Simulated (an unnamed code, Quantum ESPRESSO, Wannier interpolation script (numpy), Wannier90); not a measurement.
# Do two codes agree on the Hall response of ZrC?, part 2 of 2

Aim: run one cell of ZrC through two programs and see how far the Hall conductivities agree, and at what cost.

unnamed code, and Quantum ESPRESSO with Wannier90; PBE, plane waves, spinors with spin–orbit coupling; Wannier interpolation.

So far. Step 4 (Berry-phase sums): On the meshes from coarse to fine the spin Hall component z:xy at 300 K reads -368, -368 and -369 (hbar/e) S/cm. The last step changes it by under 1 %, so at the Fermi energy the sum has settled for this model. Step 5 (The state with spin–orbit coupling, Quantum ESPRESSO): The run, held to time reversal, converged; its Fermi energy lies at 14.62 eV on this program's zero.

The database entry behind the starting cell differs from later determinations by our own check (an axis about 0.7 % long against later determinations), so it need not match the best structure at ambient conditions.

## (9) Sums over the zone

Level of this step: Wannier interpolation of PBE plane-wave DFT on spinors with spin-orbit coupling, PseudoDojo norm-conserving fully relativistic potentials; rigid bands, intrinsic parts (Wannier interpolation script (numpy)).

The same sums are made on Wannier90's model.

A script takes Wannier90's subspace and gauge as they are, with no iterations of its own, and reads the exact spin matrices. Pairs of states closer than 0.02 eV are damped in the spin and orbital sums (the key broadening serves the optics alone). Meshes are rounded to multiples of the Wannier mesh, and the results are averaged over the point group, which imposes its zeros and equalities. 

Input file berry.in:

```
seed = w
model = wannier90
reduce_mesh = true
fermi_energy = 14.62459
temperature = 300
threads = 2
electrons = 8
meshes = 30 30 30  60 60 60  90 90 90
outer_window = 3.22 52.64
frozen_window = 3.22 17.62
broadening = 0.05
```

Run with:

```
$ python berry.py berry.in
```

The program printed:

```text
Wannier interpolation of Berry-phase quantities

 bands 54, functions 26, k-points 125 (5 5 5), neighbours 8
 states in the outer window: 46 to 52; frozen: 8 to 18
 subspace: Omega_I = 22.0792 A^2 [...]; least singular value of the projections 3.35e-02; [...]; share on the trial orbitals 0.9665
 total spread 38.6457 A^2
   n      centre (A)                     spread (A^2)
   1    2.3650    2.3650    2.3650     2.4085
   2    2.3650    2.3650    2.3650     2.4085
   3    2.3650    2.3650    2.3650     2.5683
   4    2.3650    2.3650    2.3650     2.5683
   5    2.3650    2.3650    2.3650     2.5684
   6    2.3650    2.3650    2.3650     2.5684
[...]
sums are averaged over 96 operations of the point group (48 with time reversal)
 Fermi level of the model for 8 electrons at 300 K: 14.6921 eV (+67 meV from the typed one)
 model ready after 4 s

 anomalous Hall conductivity at the Fermi level (S/cm)
   mesh            T = 0: yz          zx          xy    |  T: yz          zx          xy       seconds   points summed
   30   30   30          0.0         0.0         0.0  |         0.0         0.0         0.0      15.6     27000
   60   60   60          0.0         0.0         0.0  |         0.0         0.0         0.0       5.4      9000
   90   90   90          0.0         0.0         0.0  |         0.0         0.0         0.0      14.3     24375
 mesh 30 30 30: spin Hall z:xy x:yz y:zx    -365.1    -365.1    -365.1; orbital     493.0     493.0     493.0; Nernst   0.000   0.000   0.000
 mesh 60 60 60: spin Hall z:xy x:yz y:zx    -365.2    -365.2    -365.2; orbital     490.4     490.4     490.4; Nernst   0.000   0.000   0.000
 mesh 90 90 90: spin Hall z:xy x:yz y:zx    -365.9    -365.9    -365.9; orbital     491.1     491.1     491.1; Nernst   0.000   0.000   0.000
 largest part removed by the averaging on the shifted mesh 30 30 30 (noise of model and mesh): ahc 0, shc 3, ohc 42

 at the Fermi level, T = 300 K: states below 8.000, density of states 0.271 /eV a cell
[...]
plasma energies xx yy zz (eV):    3.115    3.115    3.115
[...]
spin Hall conductivity ((hbar/e) S/cm); rows current, columns field
   x         0.0        0.0        0.0
             0.0        0.0     -365.9
             0.0      365.9        0.0
   y         0.0        0.0      365.9
             0.0        0.0        0.0
          -365.9        0.0        0.0
   z         0.0     -365.9        0.0
           365.9        0.0        0.0
             0.0        0.0        0.0
 orbital (atom-centred) Hall conductivity ((hbar/e) S/cm); rows current, columns field
   x         0.0        0.0        0.0
             0.0        0.0      491.1
             0.0     -491.1        0.0
   y         0.0        0.0     -491.1
             0.0        0.0        0.0
           491.1        0.0        0.0
   z         0.0      491.1        0.0
          -491.1        0.0        0.0
             0.0        0.0        0.0
[...]
done after 40 s
```

Run time: 40 s. Hardware: 2 threads of Arm Neoverse V2, shared host; peak memory 0.34 GiB.

Counting electrons on the dense mesh moves the Fermi energy by +67 meV from the typed one; the mesh and smearing of the self-consistent run and the miss of the model all enter. All sums of the script use the moved value.

The model follows the run's bands within 1.5 eV of the Fermi energy to 16 meV r.m.s. and 76 meV at worst, inside the 50 and 400 meV that were set as limits.

On the meshes from coarse to fine the spin Hall component z:xy at 300 K reads -365, -365 and -366 (hbar/e) S/cm. The last step changes it by under 1 %, so at the Fermi energy the sum has settled for this model.

## (10) Side by side

Potentials: PAW in the unnamed code, norm-conserving in Quantum ESPRESSO. Cutoffs 420 and 1142.9 eV, self-consistent meshes 8×8×8 and 8×8×8, smearing 0.05 and 0.05 eV.

```tsv
quantity	unnamed code	Quantum ESPRESSO
spin Hall conductivity ((hbar/e) S/cm)	-369	-366
miss along the path near the Fermi energy, r.m.s. (eV)	0.01757	0.0164
```

The runs together, line z:xy. Table of spin Hall conductivity, z:xy by shift of the Fermi energy, zero at the neutral filling; values in (hbar/e) S/cm:

```tsv
shift of the Fermi energy (eV)	unnamed code	Quantum ESPRESSO
-1.50	20	19
-1.40	19.5	18.4
-1.35	18.4	17.5
-1.25	14.7	15.8
-1.20	12.8	14
-1.10	5.7	7
-1.00	0.8	1
-0.95	-5.3	-5.6
-0.85	-16.7	-16.7
-0.75	-31.8	-32.3
-0.70	-44.7	-43.4
-0.60	-77.8	-76
-0.55	-106	-105
-0.45	-257	-252
-0.35	-515	-513
-0.30	-504	-504
-0.20	-447	-447
-0.10	-428	-428
-0.05	-412	-411
0.00	-369	-366
0.05	-296	-293
0.10	-210	-208
0.20	-110	-108
0.30	-75.8	-75.6
0.35	-65.8	-65.8
0.45	-50.1	-50.7
0.55	-37.5	-38.3
0.60	-35	-36.3
0.70	-25.6	-27.3
0.75	-27.6	-28.5
0.85	-36.6	-37.6
0.95	-35.8	-36.8
1.00	-33.1	-33.9
1.10	-3	-5.1
1.20	18.7	17.4
1.25	15.1	11.8
1.35	1.6	-4.8
1.40	-7.5	-10.1
1.50	-22.2	-24.1
```

## (11) A check by hand

The volume an atom is 13.23 Å³, and its cube root, d = 2.36 Å, serves as a length scale. One conductance quantum over that length gives (e²/h)/d = 3.874×10⁻⁵ S / 2.36×10⁻⁸ cm = 1642 S/cm. The computed -366 (ħ/e) × S/cm is -0.22 of that. For a sample with a resistivity of 50 μΩ cm (σ = 2×10⁴ S/cm, a value assumed for the example) the spin Hall angle, θ = (2e/ħ) σ_s/σ, would be 2 × -366/20000 = -3.7 %; authors who leave out the factor 2 quote half of that.

## (12) Outcome

| Property | Result |
| --- | --- |
| spin Hall conductivity, the unnamed code | -369 (hbar/e) S/cm |
| spin Hall conductivity, Quantum ESPRESSO | -366 (hbar/e) S/cm |

The spin Hall conductivities, -369 and -366, differ by 0.81 % of the larger. Over the scan the two curves (z:xy) lie furthest apart at a shift of 1.30 eV (9.5 against 2), which is 1.5 % of the larger curve's peak. Both models are summed by one script on like meshes, so this tests the states and the Wannier functions, not the sum. The spin operators differ too: projected for the unnamed code, exact for Quantum ESPRESSO. postw90, at 0 K, on coarse meshes and at the typed Fermi energy (-67 meV from the one used above), gives a spin Hall component z:xy of -409 on 20×20×20; sums at 0 K on such meshes scatter, so these are rough checks. The orbital Hall values in the logs, 580 and 491, use the same shells but different trial orbitals. Only the intrinsic part is computed; wherever there are carriers, scattering adds side-jump and skew parts of either sign.

[Logs and program files are shortened in this print: banners, set-up blocks, solver, clock and traceback lines can be left out without a mark of their own.]

[Logs are printed without paths, hosts, clocks, repeated set-up lines and the standing remarks that a program may print on its own settings, such as how far it seeks lower states.]

[Hosts, paths, dates, database ids (printed as entryN), source tags and the programs' standing remarks are cut or masked in the printed files.]

[Where a cell is said to come from a database of computed structures, the database is the Materials Project.]

[Lattice constants of own cells that a recipe calls measured were typed without a cited source.]

[This study's Quantum ESPRESSO runs used version 7.5.]
